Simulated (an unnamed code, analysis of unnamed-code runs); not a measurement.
# A hop of Br in CsBr (Pm-3m), charge +1, part 2 of 4

How high is the barrier when Br changes place in CsBr (Pm-3m)? The case: V_Br hop (4.2 Å), charge +1, in a cell of 54 host atoms with 1 Br taken out.

unnamed code; plane-wave PAW DFT, PBEsol; nudged elastic band between two relaxed defect structures at fixed charge in a uniform background; PAW set soft_1.

So far: The structure; Relaxation of the start point, charge +1; Relaxation of the end point, charge +1.

### 4. Nudged elastic band, charge +1

5 movable images are laid between the ends on a pair-potential path, which keeps atoms from colliding in the first guess. Each image feels the true force across the path and a spring force along it. The highest image is set to climb to the top of the path.

This step: plane-wave PAW DFT, PBEsol; nudged elastic band between two relaxed defect structures at fixed charge in a uniform background; PAW set soft_1.

File qp1.neb/input.yaml:

```yaml
crystal:
  lattice:
    - [12.72793179, 0.0, 0.0]
    - [0.0, 12.72793179, 0.0]
    - [0.0, 0.0, 12.72793179]
  atoms:
    - { symbol: Cs, position: [-0.0002502, 0.00012203, -0.00013738] }
    - { symbol: Br, position: [0.16569834, 0.16609331, 0.16581576] }
    - { symbol: Cs, position: [-0.0002714, 0.00015987, 0.33307755] }
    - { symbol: Br, position: [0.16623036, 0.16670535, 0.49988119] }
    - { symbol: Cs, position: [-0.00027583, 0.00021221, 0.66662632] }
    - { symbol: Br, position: [0.16569917, 0.16615838, 0.83391116] }
    - { symbol: Cs, position: [-0.00025916, 0.33337678, -0.00014688] }
    - { symbol: Br, position: [0.16624932, 0.50014893, 0.16641955] }
    - { symbol: Cs, position: [-0.00031373, 0.33366756, 0.33336167] }
    - { symbol: Br, position: [0.17951291, 0.50020085, 0.49990291] }
    - { symbol: Cs, position: [-0.00027964, 0.33371715, 0.6663583] }
    - { symbol: Br, position: [0.16625958, 0.5001884, 0.83338328] }
    - { symbol: Cs, position: [-0.00027597, 0.66689915, -6.315e-05] }
    - { symbol: Br, position: [0.16573563, 0.83418456, 0.16585669] }
    - { symbol: Cs, position: [-0.00026763, 0.66665165, 0.33344109] }
    - { symbol: Br, position: [0.16625103, 0.83364942, 0.49988289] }
    - { symbol: Cs, position: [-0.00028975, 0.6667168, 0.66644177] }
    - { symbol: Br, position: [0.16567388, 0.83420537, 0.83392782] }
    - { symbol: Cs, position: [0.3329643, 0.00017809, -9.49e-05] }
    - { symbol: Br, position: [0.49972021, 0.16671656, 0.16642232] }
    - { symbol: Cs, position: [0.33325956, 0.00015053, 0.33340523] }
    - { symbol: Br, position: [0.4997252, 0.17995943, 0.49988833] }
    - { symbol: Cs, position: [0.33320807, 0.00021048, 0.66641531] }
    - { symbol: Br, position: [0.4997249, 0.16670274, 0.83338998] }
    - { symbol: Cs, position: [0.33326333, 0.33370271, -0.00012512] }
    - { symbol: Br, position: [0.49970941, 0.50016349, 0.17953954] }
    - { symbol: Cs, position: [0.32507975, 0.32555749, 0.32527988] }
    - { symbol: Cs, position: [0.32514282, 0.32560051, 0.67449276] }
    - { symbol: Br, position: [0.49971837, 0.5002016, 0.82016096] }
    - { symbol: Cs, position: [0.33322321, 0.66670113, -0.00011516] }
    - { symbol: Br, position: [0.49973394, 0.83366901, 0.16639625] }
    - { symbol: Cs, position: [0.32516274, 0.67473991, 0.32527321] }
    - { symbol: Br, position: [0.49971703, 0.82042299, 0.4998544] }
    - { symbol: Cs, position: [0.3251125, 0.6748249, 0.67450692] }
    - { symbol: Br, position: [0.49972063, 0.83367032, 0.83334564] }
    - { symbol: Cs, position: [0.66650577, 0.00019116, -0.00011256] }
    - { symbol: Br, position: [0.8337459, 0.16615532, 0.16584931] }
    - { symbol: Cs, position: [0.66622962, 0.00020697, 0.3333791] }
    - { symbol: Br, position: [0.833192, 0.16671142, 0.49986898] }
    - { symbol: Cs, position: [0.66620329, 0.00018242, 0.66638776] }
    - { symbol: Br, position: [0.83374951, 0.16612975, 0.83389561] }
    - { symbol: Cs, position: [0.6662334, 0.33369338, -0.00012232] }
    - { symbol: Br, position: [0.83319679, 0.50017831, 0.16638874] }
    - { symbol: Cs, position: [0.67429657, 0.32560065, 0.32527715] }
    - { symbol: Br, position: [0.81991165, 0.5001972, 0.49985856] }
    - { symbol: Cs, position: [0.67429393, 0.32559853, 0.67450889] }
    - { symbol: Br, position: [0.83321475, 0.50019366, 0.83336511] }
    - { symbol: Cs, position: [0.66621955, 0.6666896, -0.00016678] }
    - { symbol: Br, position: [0.83377492, 0.83418127, 0.16581303] }
    - { symbol: Cs, position: [0.67433308, 0.6748045, 0.32521634] }
    - { symbol: Br, position: [0.83320056, 0.8336572, 0.49987999] }
    - { symbol: Cs, position: [0.67429929, 0.67476182, 0.67444562] }
    - { symbol: Br, position: [0.83372363, 0.83421167, 0.83392216] }
total_charge: 1
basis:
  ecutwfc: 420
  xc_grid: 2
hamiltonian:
  xc: pbesol
  pseudopotentials: { kind: paw, paw: { folder: soft_1 }, xc_functional: pbe }
kpoints:
  mp_grid: { grid: [1, 1, 1], shift: [0.25, 0.25, 0.25] }
scf:
  occupations: { method: fixed }
  max_iter: 150
output:
  forces: true
neb:
  images: 5
  f_tol: 0.04
  climbing: true
  initial_path: idpp
  max_iterations: 45
  order_check: false
  final_atoms:
    - { symbol: Cs, position: [-0.00027115, 0.00012631, -0.00015651] }
    - { symbol: Br, position: [0.16575546, 0.16731361, 0.16588745] }
[... 7 atom lines left out ...]
    - { symbol: Br, position: [0.1662141, 0.49982898, 0.49987324] }
[... 15 atom lines left out ...]
    - { symbol: Br, position: [0.4997111, 0.49983892, 0.1663438] }
[... 2 atom lines left out ...]
    - { symbol: Br, position: [0.49971388, 0.49983741, 0.83335056] }
[... 1 atom line left out ...]
    - { symbol: Br, position: [0.49968195, 0.83338523, 0.17964986] }
    - { symbol: Cs, position: [0.32508161, 0.65871993, 0.32524232] }
    - { symbol: Br, position: [0.49970664, 0.51315319, 0.49983847] }
    - { symbol: Cs, position: [0.32509757, 0.65872446, 0.67447765] }
    - { symbol: Br, position: [0.49972573, 0.83338594, 0.82004945] }
[... 9 atom lines left out ...]
    - { symbol: Br, position: [0.83320548, 0.49983869, 0.49985528] }
[... 4 atom lines left out ...]
    - { symbol: Cs, position: [0.67432706, 0.65871531, 0.32522242] }
    - { symbol: Br, position: [0.82000853, 0.83338345, 0.49984279] }
    - { symbol: Cs, position: [0.67433123, 0.65872406, 0.6744509] }
    - { symbol: Br, position: [0.83321043, 0.833342, 0.83335817] }
```

Launch:

```bash
> dft run input.yaml --threads 4 --pin off --max-ram 8478MiB --backend cpu --events-out ev --progress --plain --runs-dir out
```

Numbers of over 12 decimals in the logs are rounded to 6 here.

What it wrote:

```text
[...]
Warning: neb: disabling space-group detection — the band's intermediate images generally break the endpoint symmetry, so the full k-mesh is solved, and no spatial operation symmetrises the density, except that a semilocal band can use its path's symmetry [...]
[...]
parallel-image band execution: 2 concurrent image workers
NEB image 0
Crystal: 53 atoms, lattice volume = 2061.928 Å³
Basis set: ecut = 420 eV, 40339 PW (Γ), exchange–correlation on 180×180×180 points (8 copies of the dense FFT grid, shifted against one another)
Bands: 265, of which v1, the nominal top of the filled ones, is band 212 counted from 1 (211 counted from 0)
Symmetry: 1 space group operations
k-points: 1
[...]
SCF iter   1: F=—  HF=-222081.115093 eV  |F-HF|=—  |Δ(HF+E_count)|=         —  Δρ=2.87e-2  dr2=3.42e1  ethr=3.10e-3  ⟨swp⟩=5.0  Hψ=768  notcnv=0  defer=51
[...]
SCF iter   9: F=-222068.030932 eV  HF=-222068.030932 eV  |F-HF|=2.37e-8  |Δ(HF+E_count)|=   1.63e-6  Δρ=7.14e-7  dr2=1.32e-8  ethr=2.36e-11  ⟨swp⟩=4.0  Hψ=880  notcnv=0
SCF 1 converged in 9 iterations: F = -222068.030932 eV  dr2 = 1.32e-8
[...]
NSCF: frozen V_eff on 1 k-points
NEB image 6
SCF iter   1: F=—  HF=-222081.114312 eV  |F-HF|=—  |Δ(HF+E_count)|=         —  Δρ=2.87e-2  dr2=3.42e1  ethr=3.10e-3  ⟨swp⟩=5.0  Hψ=768  notcnv=0  defer=51
[...]
SCF iter   9: F=-222068.030920 eV  HF=-222068.030920 eV  |F-HF|=2.35e-8  |Δ(HF+E_count)|=   1.60e-6  Δρ=7.06e-7  dr2=1.29e-8  ethr=2.36e-11  ⟨swp⟩=4.0  Hψ=880  notcnv=0
SCF 2 converged in 9 iterations: F = -222068.030920 eV  dr2 = 1.29e-8
[...]
NEB end point (image 0): max|allowed force component| = 4.801e-3 eV/Å (the criterion of neb.relax_end_points is 1.000e-2)
NEB end point (image 6): max|allowed force component| = 5.807e-3 eV/Å (the criterion of neb.relax_end_points is 1.000e-2)
NEB image 1
[...]
SCF iter   1: F=—  HF=-222080.856333 eV  |F-HF|=—  |Δ(HF+E_count)|=         —  Δρ=2.87e-2  dr2=3.40e1  ethr=3.10e-3  ⟨swp⟩=15.0  Hψ=1382  notcnv=0  defer=49
[...]
SCF iter   9: F=-222067.857817 eV  HF=-222067.857817 eV  |F-HF|=3.33e-8  |Δ(HF+E_count)|=   1.65e-6  Δρ=8.15e-7  dr2=1.80e-8  ethr=2.36e-11  ⟨swp⟩=4.0  Hψ=879  notcnv=0
SCF 3 converged in 9 iterations: F = -222067.857817 eV  dr2 = 1.80e-8
NEB image 2
SCF iter   1: F=—  HF=-222080.461904 eV  |F-HF|=—  |Δ(HF+E_count)|=         —  Δρ=2.86e-2  dr2=3.39e1  ethr=3.10e-3  ⟨swp⟩=14.0  Hψ=1654  notcnv=0  defer=49
[...]
SCF iter   9: F=-222067.480835 eV  HF=-222067.480835 eV  |F-HF|=2.17e-8  |Δ(HF+E_count)|=   1.22e-6  Δρ=8.36e-7  dr2=2.48e-8  ethr=2.36e-11  ⟨swp⟩=5.0  Hψ=887  notcnv=0
SCF 4 converged in 9 iterations: F = -222067.480835 eV  dr2 = 2.48e-8
NEB image 3
SCF iter   1: F=—  HF=-222080.240782 eV  |F-HF|=—  |Δ(HF+E_count)|=         —  Δρ=2.86e-2  dr2=3.38e1  ethr=3.10e-3  ⟨swp⟩=11.0  Hψ=794  notcnv=0  defer=52
[...]
SCF iter   9: F=-222067.266898 eV  HF=-222067.266898 eV  |F-HF|=4.07e-9  |Δ(HF+E_count)|=   7.51e-7  Δρ=9.32e-7  dr2=2.53e-8  ethr=2.36e-11  ⟨swp⟩=5.0  Hψ=892  notcnv=0
SCF 5 converged in 9 iterations: F = -222067.266898 eV  dr2 = 2.53e-8
NEB image 4
SCF iter   1: F=—  HF=-222080.460339 eV  |F-HF|=—  |Δ(HF+E_count)|=         —  Δρ=2.86e-2  dr2=3.39e1  ethr=3.10e-3  ⟨swp⟩=15.0  Hψ=1091  notcnv=0  defer=49
[...]
SCF iter   9: F=-222067.480628 eV  HF=-222067.480628 eV  |F-HF|=4.10e-8  |Δ(HF+E_count)|=   1.57e-6  Δρ=8.55e-7  dr2=2.44e-8  ethr=2.36e-11  ⟨swp⟩=5.0  Hψ=928  notcnv=0
SCF 6 converged in 9 iterations: F = -222067.480628 eV  dr2 = 2.44e-8
NEB image 5
SCF iter   1: F=—  HF=-222080.855865 eV  |F-HF|=—  |Δ(HF+E_count)|=         —  Δρ=2.87e-2  dr2=3.40e1  ethr=3.10e-3  ⟨swp⟩=15.0  Hψ=1382  notcnv=0  defer=49
[...]
SCF iter   9: F=-222067.857664 eV  HF=-222067.857664 eV  |F-HF|=3.32e-8  |Δ(HF+E_count)|=   1.65e-6  Δρ=8.14e-7  dr2=1.79e-8  ethr=2.36e-11  ⟨swp⟩=4.0  Hψ=879  notcnv=0
SCF 7 converged in 9 iterations: F = -222067.857664 eV  dr2 = 1.79e-8
NEB iter   1: max|band force component| = 1.044e0 eV/Å  barrier→ = 0.7640 eV  barrier← = 0.7640 eV  Δτ_max = 0.2000 Å  (63 SCF iters)
NEB image 1
[...]
iter 1 solved again at ethr=9.27e-6 eV; its pass at ethr=3.10e-3 eV (dr2=3.93e-2 eV) is discarded
[...]
SCF iter   6: F=-222067.904558 eV  HF=-222067.904558 eV  |F-HF|=4.41e-8  |Δ(HF+E_count)|=   7.40e-7  Δρ=7.22e-7  dr2=1.83e-8  ethr=2.36e-11  ⟨swp⟩=4.0  Hψ=877  notcnv=0
SCF 8 converged in 6 iterations: F = -222067.904558 eV  dr2 = 1.83e-8
NEB image 2
[...]
SCF iter   7: F=-222067.707018 eV  HF=-222067.707018 eV  |F-HF|=4.15e-8  |Δ(HF+E_count)|=   5.29e-7  Δρ=6.26e-7  dr2=2.12e-8  ethr=2.36e-11  ⟨swp⟩=4.0  Hψ=852  notcnv=0
SCF 9 converged in 7 iterations: F = -222067.707018 eV  dr2 = 2.12e-8
NEB image 3
[...]
SCF iter   7: F=-222067.614618 eV  HF=-222067.614618 eV  |F-HF|=5.29e-8  |Δ(HF+E_count)|=   8.50e-7  Δρ=8.21e-7  dr2=3.28e-8  ethr=2.36e-11  ⟨swp⟩=4.0  Hψ=853  notcnv=0
SCF 10 converged in 7 iterations: F = -222067.614618 eV  dr2 = 3.28e-8
NEB image 4
[...]
SCF iter   7: F=-222067.706864 eV  HF=-222067.706864 eV  |F-HF|=3.82e-8  |Δ(HF+E_count)|=   5.17e-7  Δρ=6.05e-7  dr2=1.97e-8  ethr=2.36e-11  ⟨swp⟩=4.0  Hψ=853  notcnv=0
SCF 11 converged in 7 iterations: F = -222067.706864 eV  dr2 = 1.97e-8
NEB image 5
[...]
SCF iter   6: F=-222067.904396 eV  HF=-222067.904396 eV  |F-HF|=4.42e-8  |Δ(HF+E_count)|=   7.43e-7  Δρ=7.23e-7  dr2=1.82e-8  ethr=2.36e-11  ⟨swp⟩=4.0  Hψ=877  notcnv=0
SCF 12 converged in 6 iterations: F = -222067.904396 eV  dr2 = 1.82e-8
NEB iter   2: max|band force component| = 8.719e-2 eV/Å  barrier→ = 0.4163 eV  barrier← = 0.4163 eV  CI = image 3  Δτ_max = 0.0327 Å  (33 SCF iters)
NEB image 1
[...]
SCF iter   5: F=-222067.911302 eV  HF=-222067.911302 eV  |F-HF|=3.36e-8  |Δ(HF+E_count)|=   4.47e-7  Δρ=1.14e-6  dr2=4.84e-8  ethr=2.36e-11  ⟨swp⟩=4.0  Hψ=878  notcnv=0
SCF 13 converged in 5 iterations: F = -222067.911302 eV  dr2 = 4.84e-8
NEB image 2
[...]
SCF iter   5: F=-222067.713301 eV  HF=-222067.713301 eV  |F-HF|=2.39e-8  |Δ(HF+E_count)|=   3.06e-7  Δρ=1.04e-6  dr2=4.02e-8  ethr=2.36e-11  ⟨swp⟩=4.0  Hψ=853  notcnv=0
SCF 14 converged in 5 iterations: F = -222067.713301 eV  dr2 = 4.02e-8
NEB image 3
[...]
SCF iter   5: F=-222067.622735 eV  HF=-222067.622735 eV  |F-HF|=3.85e-8  |Δ(HF+E_count)|=   4.92e-7  Δρ=1.24e-6  dr2=5.81e-8  ethr=2.36e-11  ⟨swp⟩=4.0  Hψ=882  notcnv=0
SCF 15 converged in 5 iterations: F = -222067.622735 eV  dr2 = 5.81e-8
NEB image 4
[...]
SCF iter   5: F=-222067.713236 eV  HF=-222067.713236 eV  |F-HF|=2.47e-8  |Δ(HF+E_count)|=   3.09e-7  Δρ=1.04e-6  dr2=4.07e-8  ethr=2.36e-11  ⟨swp⟩=4.0  Hψ=853  notcnv=0
SCF 16 converged in 5 iterations: F = -222067.713236 eV  dr2 = 4.07e-8
NEB image 5
[...]
SCF iter   5: F=-222067.911157 eV  HF=-222067.911157 eV  |F-HF|=3.30e-8  |Δ(HF+E_count)|=   4.41e-7  Δρ=1.14e-6  dr2=4.85e-8  ethr=2.36e-11  ⟨swp⟩=4.0  Hψ=878  notcnv=0
SCF 17 converged in 5 iterations: F = -222067.911157 eV  dr2 = 4.85e-8
NEB iter   3: max|band force component| = 2.852e-2 eV/Å  barrier→ = 0.4082 eV  barrier← = 0.4082 eV  CI = image 3  Δτ_max = 0.0144 Å  (25 SCF iters)
NEB image 3
[...]
SCF iter   5: F=-222067.624523 eV  HF=-222067.624523 eV  |F-HF|=1.47e-8  |Δ(HF+E_count)|=   2.41e-7  Δρ=7.96e-7  dr2=2.41e-8  ethr=2.36e-11  ⟨swp⟩=4.0  Hψ=880  notcnv=0
SCF 18 converged in 5 iterations: F = -222067.624523 eV  dr2 = 2.41e-8
NEB image 1
[...]
NEB image 2
[...]
NEB image 4
[...]
NEB image 5
[...]
NEB image 3
[...]
the band table was solved once a step of the walk had ended and its energy, with any forces and stress, was formed, with the checks that follow a solve (1388 applications of the Hamiltonian). They found nothing against the state; [...]
NEB iter   4: max|band force component| = 2.852e-2 eV/Å  barrier→ = 0.4064 eV  barrier← = 0.4064 eV  CI = image 3  Δτ_max = 0.0000 Å  (5 SCF iters)
SCF converged after 5 iterations
Free energy (F): -222067.624523 eV
[...]
Internal energy: -222067.624523 eV  (E = F + TS)
E sigma→0 (E₀):  -222067.624523 eV
Fermi energy:    3.142883 eV
[...]
--- Forces (eV/Å), atoms counted from 1 ---
  atom   1  Cs     0.00024482    -0.00232380    -0.00033045
  atom   2  Br     0.00026649     0.00003392     0.00009050
  [... 7 atoms left out ...]
  atom  10  Br    -0.00212314     0.00168936    -0.00100200
  [... 15 atoms left out ...]
  atom  26  Br     0.00063803     0.00102438    -0.00369679
  [... 2 atoms left out ...]
  atom  29  Br     0.00060486     0.00223875     0.00180891
  [... 2 atoms left out ...]
  atom  32  Cs    -0.00398548     0.00006229     0.00130629
  atom  33  Br     0.00111405     0.00000841    -0.00307502
  atom  34  Cs    -0.00164573     0.00002039     0.00318492
  [... 10 atoms left out ...]
  atom  45  Br     0.00328791     0.00108697    -0.00098036
  [... 4 atoms left out ...]
  atom  50  Cs     0.00105113     0.00003199     0.00012848
  atom  51  Br     0.00316492    -0.00115196    -0.00099640
  atom  52  Cs    -0.00042613     0.00005399     0.00533582
  [... 1 atom left out ...]
  max |Σ_I F_I| component: 2.65e-5 eV/Å
--- Band table (eV) ---
[...]
this run last wrote the band of iteration 4 to <dir>; this run last wrote the band within `neb.f_tol` of iteration 3 to <dir>
--- NEB band (7 images, 4 band iterations, 126 SCF iterations) ---
  forward barrier  = 0.406409 eV
  backward barrier = 0.406397 eV
  climbing image's point = of an order that was not read
  energies are F+E_penalty+E_count in eV, relative to image 0
  image     s (Å)  Δ vs image 0  max|band force component| (eV/Å)
      0    0.0000      0.000000                                 —
      1    0.6789      0.119630                          2.837e-2
      2    1.3579      0.317631                          2.228e-2
  *   3    2.0390      0.406409                          5.335e-3
      4    2.7198      0.317696                          2.202e-2
      5    3.3985      0.119775                          2.852e-2
      6    4.0772      0.000012                                 —
  climbing-image geometry (image 3):
  cell:  # Å, volume = 2061.9281 Å³
    - [12.72793179, 0.0, 0.0]
    - [0.0, 12.72793179, 0.0]
    - [0.0, 0.0, 12.72793179]
  atoms:
    - { symbol: Cs, position: [-0.000286, 0.003060, -0.000136] }
    - { symbol: Br, position: [0.166856, 0.166758, 0.167067] }
    - { symbol: Cs, position: [-0.000288, 0.000529, 0.333859] }
    - { symbol: Br, position: [0.167496, 0.166768, 0.499879] }
    - { symbol: Cs, position: [-0.000301, 0.000647, 0.665908] }
    - { symbol: Br, position: [0.166946, 0.166760, 0.832654] }
    - { symbol: Cs, position: [-0.000287, 0.330454, -0.000134] }
    - { symbol: Br, position: [0.163056, 0.496404, 0.163171] }
    - { symbol: Cs, position: [-0.000292, 0.333001, 0.333869] }
    - { symbol: Br, position: [0.171037, 0.498221, 0.499898] }
    - { symbol: Cs, position: [-0.000295, 0.332864, 0.665920] }
    - { symbol: Br, position: [0.163046, 0.496423, 0.836545] }
    - { symbol: Cs, position: [-0.000348, 0.666755, -6.133298696663008e-6] }
    - { symbol: Br, position: [0.163071, 0.837103, 0.163180] }
    - { symbol: Cs, position: [-0.000256, 0.666766, 0.333401] }
    - { symbol: Br, position: [0.171023, 0.835307, 0.499890] }
    - { symbol: Cs, position: [-0.000244, 0.666759, 0.666332] }
    - { symbol: Br, position: [0.163041, 0.837097, 0.836540] }
    - { symbol: Cs, position: [0.333670, 0.000626, -0.000120] }
    - { symbol: Br, position: [0.499708, 0.166768, 0.167630] }
    - { symbol: Cs, position: [0.327355, 0.003435, 0.327592] }
    - { symbol: Br, position: [0.499722, 0.166783, 0.499849] }
    - { symbol: Cs, position: [0.327459, 0.003372, 0.672145] }
    - { symbol: Br, position: [0.499702, 0.166752, 0.832090] }
    - { symbol: Cs, position: [0.333679, 0.332902, -0.000121] }
    - { symbol: Br, position: [0.499706, 0.498209, 0.171300] }
    - { symbol: Cs, position: [0.327345, 0.330087, 0.327587] }
    - { symbol: Cs, position: [0.327479, 0.330153, 0.672151] }
    - { symbol: Br, position: [0.499706, 0.498205, 0.828576] }
    - { symbol: Cs, position: [0.333277, 0.666761, -0.000173] }
    - { symbol: Br, position: [0.499700, 0.835321, 0.171298] }
    - { symbol: Cs, position: [0.315927, 0.666752, 0.315742] }
    - { symbol: Br, position: [0.499681, 0.666759, 0.499958] }
    - { symbol: Cs, position: [0.315689, 0.666760, 0.683799] }
    - { symbol: Br, position: [0.499697, 0.835313, 0.828561] }
    - { symbol: Cs, position: [0.665729, 0.000548, -0.000138] }
    - { symbol: Br, position: [0.832577, 0.166760, 0.167016] }
    - { symbol: Cs, position: [0.672066, 0.003480, 0.327516] }
    - { symbol: Br, position: [0.831935, 0.166752, 0.499872] }
    - { symbol: Cs, position: [0.671954, 0.003391, 0.672206] }
    - { symbol: Br, position: [0.832481, 0.166755, 0.832700] }
    - { symbol: Cs, position: [0.665735, 0.332965, -0.000127] }
    - { symbol: Br, position: [0.836370, 0.496395, 0.163205] }
    - { symbol: Cs, position: [0.672071, 0.330042, 0.327539] }
    - { symbol: Br, position: [0.828326, 0.498209, 0.499890] }
    - { symbol: Cs, position: [0.671949, 0.330117, 0.672206] }
    - { symbol: Br, position: [0.836413, 0.496416, 0.836533] }
    - { symbol: Cs, position: [0.666166, 0.666758, -0.000177] }
    - { symbol: Br, position: [0.836366, 0.837123, 0.163200] }
    - { symbol: Cs, position: [0.683651, 0.666758, 0.315856] }
    - { symbol: Br, position: [0.828324, 0.835308, 0.499882] }
    - { symbol: Cs, position: [0.683867, 0.666756, 0.683636] }
    - { symbol: Br, position: [0.836417, 0.837107, 0.836540] }
```

It took 10 min on 4 threads of Arm Neoverse V1, shared host; peak memory 5.8 GiB; 36 min of CPU time.

In the SCF lines HF is the Harris–Foulkes energy and dr2 the Hartree energy of the density residual, in eV; the loop may stop once dr2 is under the threshold and the program's other checks hold. Hψ counts applications of the Hamiltonian.

Images along the path:

```csv
image,path (Å),energy (eV),"Br33: x, y, z (Å)"
0,0.000,0.0000,"6.360, 10.442, 6.362"
1,0.679,0.1196,"6.348, 9.812, 6.383"
2,1.358,0.3176,"6.352, 9.160, 6.377"
3,2.039,0.4064,"6.360, 8.486, 6.363"
4,2.720,0.3177,"6.352, 7.814, 6.376"
5,3.398,0.1198,"6.348, 7.161, 6.383"
6,4.077,0.0000,"6.360, 6.531, 6.362"
```

This step gave:

```yaml
free_energy: -222067.6245 eV
barrier_forward: 0.4064 eV
barrier_backward: 0.4064 eV
end_less_start: 1.17e-5 eV
hop_length: 3.911 Å
```

Track of the atom that was set to move:

```csv
image,x (Å),y (Å),z (Å),nearest neighbour,distance (Å)
0,6.36,10.44,6.362,Cs,3.649
1,6.348,9.812,6.383,Cs,3.449
2,6.352,9.16,6.377,Cs,3.346
3,6.36,8.486,6.363,Cs,3.31
4,6.352,7.814,6.376,Cs,3.345
5,6.348,7.161,6.383,Cs,3.448
6,6.36,6.531,6.362,Cs,3.648
```

The band met its tolerance of 0.04 eV/Å after 4 iterations, with image 3 on top (the start counts as 0). Br33, which moves farthest between the ends, has 8 Cs at 3.65 to 3.77 Å nearest at the start and 4 Cs at 3.31 Å at the top.

[end of part 2 of 4]

[Logs are printed without paths, hosts, clocks, repeated set-up lines and the standing remarks that a program may print on its own settings, such as how far it seeks lower states.]

[Hosts, paths, dates, database ids (printed as entryN), source tags and the programs' standing remarks are cut or masked in the printed files.]
